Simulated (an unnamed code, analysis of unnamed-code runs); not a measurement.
**V_Cl (site 2) in AlCl3 (C2/m), charge +1**

How does the lattice of AlCl3 (C2/m) respond to V_Cl (site 2) at charge +1, and which states lie at the filling edge? The model is a cell of 32 host atoms with 1 Cl taken out.

Calculated with the unnamed code; plane-wave PAW DFT, PBEsol; relaxation and single points of a defect supercell at fixed charge in a uniform background.

## 1. The starting structure

The cell holds 31 atoms: 8 Al and 23 Cl. Its edges and angles: a = 12.201 Å, b = 7.477 Å, c = 11.866 Å, α = 74.4°, β = 49.4°, γ = 69.5°. It derives from AlCl3 (space group C2/m). Nearest the centre at fractional (0.358, 0.431, 0.822): Al4 at 2.32 Å, Al6 at 2.32 Å, Cl31 at 3.14 Å, Cl10 at 3.30 Å, Cl9 at 3.30 Å, Cl24 at 3.30 Å, Cl27 at 3.30 Å, Cl18 at 3.41 Å. The cell carries charge +1.

Known beforehand: the electronic dielectric constant, (3.40, 3.40, 3.03), and the static one, (6.45, 6.46, 3.66), computed on the host (DFPT, PBEsol, on the LDA cell), and a cell off the functional's own equilibrium shifts the ionic part.

The cell's shortest repeat is 7.5 Å.

## 2. Relaxing the atoms, PBEsol

Each atom starts 0.08 Å or so off its site in a random direction. Forces are taken at the zone centre alone. The cell holds 1 electron fewer than the neutral one, with a uniform background that keeps it neutral on the whole.

The input, qp1.relax_smeared/input.yaml:

```yaml
crystal:
  lattice:
    - [-1.9059097, 10.27623685, 6.29588]
    - [4.02775099, 0.0, 6.29943019]
    - [5.93366069, 10.27623685, 0.00355019]
  atoms:
    - { symbol: Al, position: [0.08331637, 0.91668363, 0.08331637] }
    - { symbol: Al, position: [0.08331637, 0.91668363, 0.58331637] }
    - { symbol: Al, position: [0.58331637, 0.41668363, 0.08331637] }
    - { symbol: Al, position: [0.58331637, 0.41668363, 0.58331637] }
    - { symbol: Al, position: [0.41668363, 0.58331637, 0.41668363] }
    - { symbol: Al, position: [0.41668363, 0.58331637, 0.91668363] }
    - { symbol: Al, position: [0.91668363, 0.08331637, 0.41668363] }
    - { symbol: Al, position: [0.91668363, 0.08331637, 0.91668363] }
    - { symbol: Cl, position: [0.49856058, 0.29035388, 0.00143942] }
    - { symbol: Cl, position: [0.49856058, 0.29035388, 0.50143942] }
    - { symbol: Cl, position: [0.99856058, 0.79035388, 0.00143942] }
    - { symbol: Cl, position: [0.99856058, 0.79035388, 0.50143942] }
    - { symbol: Cl, position: [0.00143942, 0.20964612, 0.49856058] }
    - { symbol: Cl, position: [0.00143942, 0.20964612, 0.99856058] }
    - { symbol: Cl, position: [0.50143942, 0.70964612, 0.49856058] }
    - { symbol: Cl, position: [0.50143942, 0.70964612, 0.99856058] }
    - { symbol: Cl, position: [0.32165125, 0.88925777, 0.35800326] }
    - { symbol: Cl, position: [0.32165125, 0.88925777, 0.85800326] }
    - { symbol: Cl, position: [0.82165125, 0.38925777, 0.35800326] }
    - { symbol: Cl, position: [0.82165125, 0.38925777, 0.85800326] }
    - { symbol: Cl, position: [0.35800326, 0.43108772, 0.32165125] }
    - { symbol: Cl, position: [0.35800326, 0.43108772, 0.82165125] }
    - { symbol: Cl, position: [0.85800326, 0.93108772, 0.32165125] }
    - { symbol: Cl, position: [0.85800326, 0.93108772, 0.82165125] }
    - { symbol: Cl, position: [0.17834875, 0.61074223, 0.14199674] }
    - { symbol: Cl, position: [0.17834875, 0.61074223, 0.64199674] }
    - { symbol: Cl, position: [0.67834875, 0.11074223, 0.14199674] }
    - { symbol: Cl, position: [0.67834875, 0.11074223, 0.64199674] }
    - { symbol: Cl, position: [0.14199674, 0.06891228, 0.17834875] }
    - { symbol: Cl, position: [0.14199674, 0.06891228, 0.67834875] }
    - { symbol: Cl, position: [0.64199674, 0.56891228, 0.17834875] }
    - { symbol: Cl, position: [0.64199674, 0.56891228, 0.67834875] }
  supercell: [1, 1, 1]
  defects: [{ vacancy: 21 }]
total_charge: 1
basis:
  ecutwfc: 420
  xc_grid: 2
hamiltonian:
  xc: pbesol
kpoints:
  mp_grid: { grid: [1, 1, 1] }
scf:
  occupations: { method: fermi_dirac, width: 0.01 }
  max_iter: 100
output:
  forces: true
  charged_corrections: { epsilon: [3.4, 3.4, 3.03], static_epsilon: [6.45, 6.46, 3.66] }
relax:
  f_tol: 0.01
  max_steps: 80
  random_displacement: { amplitude: 0.08, seed: 7 }
checkpoint:
  write: "../qp1.relax_smeared.run"
  compress: false
  write_wavefunctions: true
  write_every: 100000
```

The run is started by

```console
dft run input.yaml --threads 4 --pin off --max-ram 7536MiB --backend cpu --events-out ev --progress --plain --runs-dir out
```

Numbers of over 12 decimals in the logs are rounded to 6 here.

Log:

```text
[... repeated set-up lines and file paths are left out, and long positions are rounded to six places ...]
Engine: dft, x86_64-unknown-linux-gnu
Pseudopotentials: kind: paw
Pseudopotential: Al, paw, valence charge 3, recommended cutoff 420 eV (normal), Al.paw
Pseudopotential: Cl, paw, valence charge 7, recommended cutoff 420 eV (normal), Cl.paw
Functional definition: PBEsol
  exchange = pbesol_x
  correlation = pbesol_c
Crystal: 31 atoms, lattice volume = 767.930 Å³
Basis set: ecut = 420 eV, 15041 PW (Γ), exchange–correlation on 180×100×160 points (8 copies of the dense FFT grid, shifted against one another)
Bands: 123, of which v1, the nominal top of the filled ones, is band 92 counted from 1 (91 counted from 0)
Symmetry: 1 space group operations
k-points: 1
Non-local potential: Al, projectors of the file, l = 0: 2, l = 1: 2, l = 2: 1
Non-local potential: Cl, projectors of the file, l = 0: 2, l = 1: 2, l = 2: 2
PAW form: soft (Blöchl's): semilocal exchange-correlation on the pseudo side does not see the compensation charge
PAW frozen core: Al, regenerated for the run's functional, and the local potential with it (the file was generated under x = pbe(κ = 0.804, μ = 0.219515), c = pbe(β = 0.066725))
PAW frozen core: Cl, regenerated for the run's functional, and the local potential with it (the file was generated under x = pbe(κ = 0.804, μ = 0.219515), c = pbe(β = 0.066725))
PAW one-centre angular grid: Al, 110 points (default); XC on 64 Gauss nodes
PAW one-centre angular grid: Cl, 110 points (default); XC on 64 Gauss nodes
Initial density: superposition of atomic densities (neutral atoms scaled as one to the charged cell's electrons: chi_scale 0, normalization atom), corrected by the library's trained network
Initial wavefunctions: pseudopotential atomic-orbital guess
Functional: x = pbesol(κ = 0.804, μ = 0.123457), c = pbesol(β = 0.046)
SCF iter   1: F=—  HF=-28642.899858 eV  |F-HF|=—  |Δ(HF+E_count)|=         —  Δρ=3.80e-3  dr2=5.13e-1  ethr=1.77e-3  ⟨swp⟩=10.0  Hψ=680  notcnv=0  defer=14
preconditioner: auto → Resta (q_TF=auto, 2.150 Å⁻¹)  ε∞=3.2  [insulator: Δε(μ)=3.190 eV  Ē_g=12.133 eV  σ=0.010 eV  W_gap=1.00  n_scr=136 (ndim 8)  ℏωp=18.2 eV  f_vac=0.108  D(μ)=0.00/eV (n_scr^D=0)  ε∞_Penn≈3.2]
SCF iter   2: F=—  HF=-28642.780660 eV  |F-HF|=—  |Δ(HF+E_count)|=   1.19e-1  Δρ=2.02e-3  dr2=1.23e-1  ethr=2.79e-4  ⟨swp⟩=4.0  Hψ=217  notcnv=0  defer=22
SCF iter   3: F=—  HF=-28642.756926 eV  |F-HF|=—  |Δ(HF+E_count)|=   2.37e-2  Δρ=6.55e-4  dr2=1.06e-2  ethr=6.68e-5  ⟨swp⟩=3.0  Hψ=180  notcnv=0  defer=22
SCF iter   4: F=—  HF=-28642.760871 eV  |F-HF|=—  |Δ(HF+E_count)|=   3.94e-3  Δρ=1.97e-4  dr2=7.19e-4  ethr=5.78e-6  ⟨swp⟩=3.0  Hψ=188  notcnv=0  defer=22
SCF iter   5: F=—  HF=-28642.762836 eV  |F-HF|=—  |Δ(HF+E_count)|=   1.97e-3  Δρ=7.49e-5  dr2=9.36e-5  ethr=3.91e-7  ⟨swp⟩=3.0  Hψ=210  notcnv=0  defer=22
SCF iter   6: F=—  HF=-28642.763000 eV  |F-HF|=—  |Δ(HF+E_count)|=   1.64e-4  Δρ=2.49e-5  dr2=9.21e-6  ethr=5.09e-8  ⟨swp⟩=2.0  Hψ=200  notcnv=0  defer=22
SCF iter   7: F=-28642.763016 eV  HF=-28642.763016 eV  |F-HF|=2.26e-7  |Δ(HF+E_count)|=   1.61e-5  Δρ=1.05e-5  dr2=1.61e-6  ethr=1.36e-9  ⟨swp⟩=4.0  Hψ=403  notcnv=0
SCF 1 converged in 7 iterations: F = -28642.763016 eV  dr2 = 1.61e-6
  greatest PAW one-centre occupation: 0.908 electrons in one spin orbital (limit 2), on the Cl atom at site 30 (counted from 0), in its partial waves of l = 0
relax step   1: F+E_penalty+E_count = -28642.76301595 eV  Δ(F+E_penalty+E_count) = +0.000e0 eV  max|allowed force component| = 1.422e0 eV/Å  Δτ_max = 0.0000 Å  (7 SCF iters, dr2 threshold 2.50e-6 eV, accepted)
[... the SCF cycles and remarks between the steps are left out from here to the last step ...]
relax step   2: F+E_penalty+E_count = -28644.01724003 eV  Δ(F+E_penalty+E_count) = -1.254e0 eV  max|allowed force component| = 1.102e0 eV/Å  Δτ_max = 0.1948 Å  (6 SCF iters, dr2 threshold 1.00e-4 eV, accepted)
relax step   3: F+E_penalty+E_count = -28644.38402374 eV  Δ(F+E_penalty+E_count) = -3.668e-1 eV  max|allowed force component| = 1.393e-1 eV/Å  Δτ_max = 0.2000 Å  (5 SCF iters, dr2 threshold 7.59e-5 eV, accepted)
relax step   4: F+E_penalty+E_count = -28644.40505013 eV  Δ(F+E_penalty+E_count) = -2.103e-2 eV  max|allowed force component| = 6.902e-2 eV/Å  Δτ_max = 0.1190 Å  (6 SCF iters, dr2 threshold 1.21e-6 eV, accepted)
relax step   5: F+E_penalty+E_count = -28644.40725405 eV  Δ(F+E_penalty+E_count) = -2.204e-3 eV  max|allowed force component| = 5.579e-2 eV/Å  Δτ_max = 0.0297 Å  (6 SCF iters, dr2 threshold 2.98e-7 eV, accepted)
relax step   6: F+E_penalty+E_count = -28644.40855175 eV  Δ(F+E_penalty+E_count) = -1.298e-3 eV  max|allowed force component| = 7.183e-3 eV/Å  Δτ_max = 0.0124 Å  (5 SCF iters, dr2 threshold 7.65e-7 eV, accepted)
iter 1 solved again at ethr=7.00e-11 eV; its pass at ethr=3.10e-3 eV (dr2=1.29e-7 eV) is discarded
SCF iter   1: F=—  HF=-28644.408572 eV  |F-HF|=—  |Δ(HF+E_count)|=         —  Δρ=3.13e-6  dr2=1.29e-7  ethr=7.00e-11  ⟨swp⟩=1.0  Hψ=344  notcnv=0  defer=22
SCF iter   2: F=-28644.408552 eV  HF=-28644.408552 eV  |F-HF|=4.38e-8  |Δ(HF+E_count)|=   2.04e-5  Δρ=1.79e-6  dr2=4.97e-8  ethr=5.43e-11  ⟨swp⟩=2.0  Hψ=389  notcnv=0
SCF 7 converged in 2 iterations: F = -28644.408552 eV  dr2 = 4.97e-8
relax step   7: F+E_penalty+E_count = -28644.40855178 eV  Δ(F+E_penalty+E_count) = -2.164e-8 eV  max|allowed force component| = 7.189e-3 eV/Å  Δτ_max = 0.0000 Å  (2 SCF iters, accepted)
NSCF: frozen V_eff on 1 k-points
the band table was solved once a step of the walk had ended and its energy, with any forces and stress, was formed, with the checks that follow a solve (709 applications of the Hamiltonian). They found nothing against the state; [...]
SCF converged after 2 iterations
Free energy (F): -28644.408552 eV
Harris-Foulkes:  -28644.408552 eV  (|F-HF|=4.38e-8)
Internal energy: -28644.408552 eV  (E = F + TS)
E sigma→0 (E₀):  -28644.408552 eV
Fermi energy:    3.470956 eV
--- Per-component energies (eV) ---
  E_band       = -712.440245
  E_kinetic    = 3903.525239
  E_local      = -7319.500642  (includes V_loc(G=0)·N_el)
  E_nonlocal   = 737.530097
  E_hartree    = 2475.848660
  E_xc         = -2750.045059
  E_vxc        = -3022.243554  (∫ρ·V_xc dr)
  E_paw        = -18396.017474  (= ΣΔE_a)
  E_vpaw       = 36.549208  (= ΣTr[D̂ρ^β])
  E_aug_tail   = 0.002144  (compensation charges beyond the density's cutoff)
  E_ewald      = -7297.708567
  E_core_change = 1.957051  (= ΣΔE_core)
  E_smearing   = -0.000000  (= −TS)
  E_closure    = -0.000000  (closes the sum)
  E_deformation_potential = 9.185173  (in the stress; not in F)
  Σ components = -28644.408552   (vs F -28644.408552, Δ=0.00e0)
--- Forces (eV/Å), atoms counted from 1 ---
  atom   1  Al     0.00142886    -0.00289993     0.00002636
  atom   2  Al     0.00484189     0.00467017     0.00023457
  atom   3  Al    -0.00297121     0.00495215     0.00345419
  atom   4  Al     0.00145912    -0.00511787    -0.00126929
  atom   5  Al    -0.00140151    -0.00373754     0.00014575
  atom   6  Al     0.00076948     0.00221209     0.00163346
  atom   7  Al     0.00120819     0.00468000     0.00165728
  atom   8  Al    -0.00206085    -0.00718889    -0.00155105
  atom   9  Cl    -0.00133542    -0.00626435     0.00080554
  atom  10  Cl     0.00371149     0.00382605     0.00063867
  atom  11  Cl    -0.00046550     0.00280907     0.00010005
  atom  12  Cl     0.00116988    -0.00016318     0.00149366
  atom  13  Cl    -0.00082044    -0.00618905     0.00209826
  atom  14  Cl    -0.00121998     0.00450217     0.00032437
  atom  15  Cl    -0.00208097     0.00142575     0.00294322
  atom  16  Cl    -0.00113937    -0.00173532    -0.00052742
  atom  17  Cl    -0.00363425     0.00343897    -0.00084600
  atom  18  Cl    -0.00219881     0.00131297     0.00029135
  atom  19  Cl     0.00351206     0.00062880    -0.00063034
  atom  20  Cl     0.00479717    -0.00023339    -0.00076474
  atom  21  Cl     0.00205416    -0.00156579    -0.00219067
  atom  22  Cl    -0.00000125    -0.00065085     0.00067886
  atom  23  Cl    -0.00267841     0.00127371    -0.00004430
  atom  24  Cl    -0.00090635    -0.00188050     0.00020349
  atom  25  Cl    -0.00123761     0.00334323    -0.00017738
  atom  26  Cl    -0.00143442    -0.00142942    -0.00201024
  atom  27  Cl     0.00143430    -0.00387083    -0.00194421
  atom  28  Cl    -0.00118461    -0.00120926    -0.00076803
  atom  29  Cl    -0.00028787     0.00038990    -0.00078831
  atom  30  Cl     0.00261769    -0.00173715    -0.00046114
  atom  31  Cl    -0.00191966     0.00641712    -0.00272473
  max |Σ_I F_I| component: 3.12e-5 eV/Å
--- Charged-cell corrections in eV (Makov–Payne, q = +1.000 e, ε = [6.450, 6.460, 3.660]) ---
  F (periodic)     = -28644.408552  (uncorrected; the corrections below are reported, never added to it)
  E_corr1          = +0.419859  (monopole, q²α_M/2ε̄L, of the cell on which ε is isotropic)
  F Makov-Payne    = -28643.988693  (F + E_corr1; no measured alignment; for a localised charge, not one spread in a band: unchecked)
  no potential alignment in this run, which stands beside a crystal: run the host's input off dft write-host-input, and read the two finished runs by dft place-levels (neither reads a slab, a wire or a sheet, whose cell leaves a vacuum)
--- Band table (eV) ---
  k-point 0: bands = ["-13.7246", "-13.3446", "-13.2818", "-13.2263", [... 115 left out ...] "9.8260", "9.9087", "10.0266", "10.1085"]
--- Relaxed structure (7 steps of the walk, 7 accepted, 0 SCFs on fresh bases) ---
  F+E_penalty+E_count = -28644.40855178 eV   max|allowed force component| = 7.189e-3 eV/Å
  atoms:
    - { symbol: Al, position: [0.077449, 0.919926, 0.080429] }
    - { symbol: Al, position: [0.079165, 0.920590, 0.584894] }
    - { symbol: Al, position: [0.582760, 0.410947, 0.093147] }
    - { symbol: Al, position: [0.610680, 0.410024, 0.544743] }
    - { symbol: Al, position: [0.407188, 0.588312, 0.423080] }
    - { symbol: Al, position: [0.411628, 0.609876, 0.942636] }
    - { symbol: Al, position: [0.924936, 0.071118, 0.411189] }
    - { symbol: Al, position: [0.913259, 0.085730, 0.915476] }
    - { symbol: Cl, position: [0.485903, 0.304877, 0.011974] }
    - { symbol: Cl, position: [0.477141, 0.294662, 0.527614] }
    - { symbol: Cl, position: [0.997189, 0.792335, -0.002852] }
    - { symbol: Cl, position: [0.996008, 0.785986, 0.504720] }
    - { symbol: Cl, position: [0.002417, 0.208633, 0.492141] }
    - { symbol: Cl, position: [0.000234, 0.210585, 0.996736] }
    - { symbol: Cl, position: [0.502873, 0.705864, 0.498988] }
    - { symbol: Cl, position: [0.507108, 0.722117, 1.006155] }
    - { symbol: Cl, position: [0.318375, 0.890336, 0.360510] }
    - { symbol: Cl, position: [0.321696, 0.885940, 0.858176] }
    - { symbol: Cl, position: [0.839153, 0.387435, 0.338072] }
    - { symbol: Cl, position: [0.813338, 0.392986, 0.864989] }
    - { symbol: Cl, position: [0.354698, 0.431248, 0.326720] }
    - { symbol: Cl, position: [0.858206, 0.929553, 0.318931] }
    - { symbol: Cl, position: [0.852972, 0.939757, 0.819588] }
    - { symbol: Cl, position: [0.175750, 0.601981, 0.131880] }
    - { symbol: Cl, position: [0.173605, 0.617857, 0.647370] }
    - { symbol: Cl, position: [0.676560, 0.105053, 0.143527] }
    - { symbol: Cl, position: [0.680559, 0.115017, 0.631304] }
    - { symbol: Cl, position: [0.146786, 0.052950, 0.175266] }
    - { symbol: Cl, position: [0.136297, 0.076905, 0.678353] }
    - { symbol: Cl, position: [0.639018, 0.556645, 0.191860] }
    - { symbol: Cl, position: [0.608485, 0.545158, 0.698935] }
```

Wall time 8.7 s (4 threads of Intel Xeon Platinum 8488C (Sapphire Rapids), shared host); peak memory 0.8 GiB.

Step by step:

| step | energy less that of the first step (eV) | largest force component (eV/Å) |
| --- | --- | --- |
| 1 | 0.0000 | 1.4218 |
| 2 | -1.2542 | 1.1021 |
| 3 | -1.6210 | 0.1393 |
| 4 | -1.6420 | 0.0690 |
| 5 | -1.6442 | 0.0558 |
| 6 | -1.6455 | 0.0072 |
| 7 | -1.6455 | 0.0072 |

The atoms that moved most (Å, from the sites as typed, ahead of the random displacement, the mean shift of all atoms taken out):

| atom | dx | dy | dz | length |
| --- | --- | --- | --- | --- |
| Cl31 | 0.079 | -0.122 | -0.347 | 0.376 |
| Al6 | 0.259 | 0.225 | 0.150 | 0.374 |
| Al4 | -0.320 | -0.104 | 0.144 | 0.366 |
| Cl10 | 0.202 | 0.060 | -0.094 | 0.230 |
| Cl16 | 0.073 | 0.147 | 0.128 | 0.208 |
| Cl19 | -0.171 | -0.014 | 0.113 | 0.205 |
| Cl24 | -0.102 | -0.120 | -0.058 | 0.168 |
| Cl30 | 0.025 | 0.119 | -0.082 | 0.147 |

Final coordinates:

```xyz
31
Lattice="-1.9059 10.2762 6.2959 4.0278 0.0000 6.2994 5.9337 10.2762 0.0036" Properties=species:S:1:pos:R:3 pbc="T T T"
Al    4.0349    1.6224    6.2829
Al    7.0276    6.8240    6.2997
Al    1.0972    6.9458    6.2581
Al    3.7199   11.8734    6.4296
Al    4.1039    8.5320    6.2711
Al    7.2652   13.9167    6.4368
Al    0.9635   13.7303    6.2727
Al    4.0368   18.7925    6.2931
Cl    0.3729    5.1163    4.9798
Cl    3.4081   10.3251    4.8621
Cl    1.2739   10.2180   11.2694
Cl    4.2623   15.4218   11.2238
Cl    3.7559    5.0822    1.3312
Cl    6.7620   10.2451    1.3316
Cl    4.8454   10.2954    7.6143
Cl    7.9122   15.5506    7.7452
Cl    5.1184    6.9764    7.6143
Cl    8.0474   12.1246    7.6093
Cl    1.9671   12.0974    7.7250
Cl    5.1653   17.2469    7.5993
Cl    2.9996    7.0024    4.9509
Cl    4.0008   12.0965   11.2599
Cl    7.0226   17.1876   11.2931
Cl    2.8722    3.1613    4.8991
Cl    5.9990    8.4365    4.9874
Cl   -0.0147    8.4274    4.9218
Cl    2.9121   13.4810    5.0115
Cl    0.9735    3.3095    1.2583
Cl    4.0751    8.3715    1.3450
Cl    2.1625    8.5383    7.5304
Cl    5.1833   13.4354    7.2676
```

The largest force component ends at 0.0072 eV/Å, within the tolerance of 0.01 eV/Å. The energy fell by 1.65 eV, counted from the randomly displaced start.

The atoms nearest to the centre after the run:

| atom | distance (Å) |
| --- | --- |
| Al4 | 2.658 |
| Al6 | 2.674 |
| Cl31 | 2.747 |
| Cl10 | 3.098 |
| Cl24 | 3.164 |
| Cl9 | 3.292 |
| Cl27 | 3.309 |
| Cl18 | 3.382 |
| Cl15 | 3.390 |

(Continued in part 2 of 2.)

[Logs are printed without paths, hosts, clocks, repeated set-up lines and the standing remarks that a program may print on its own settings, such as how far it seeks lower states.]

[Hosts, paths, dates, database ids (printed as entryN), source tags and the programs' standing remarks are cut or masked in the printed files.]

[A defect's name tells the site on which it was built; relaxed atoms can leave that site.]

[For some hosts the program warned that the k-mesh of the response run may be too coarse for force constants and the static dielectric constant; such warnings are not shown here.]
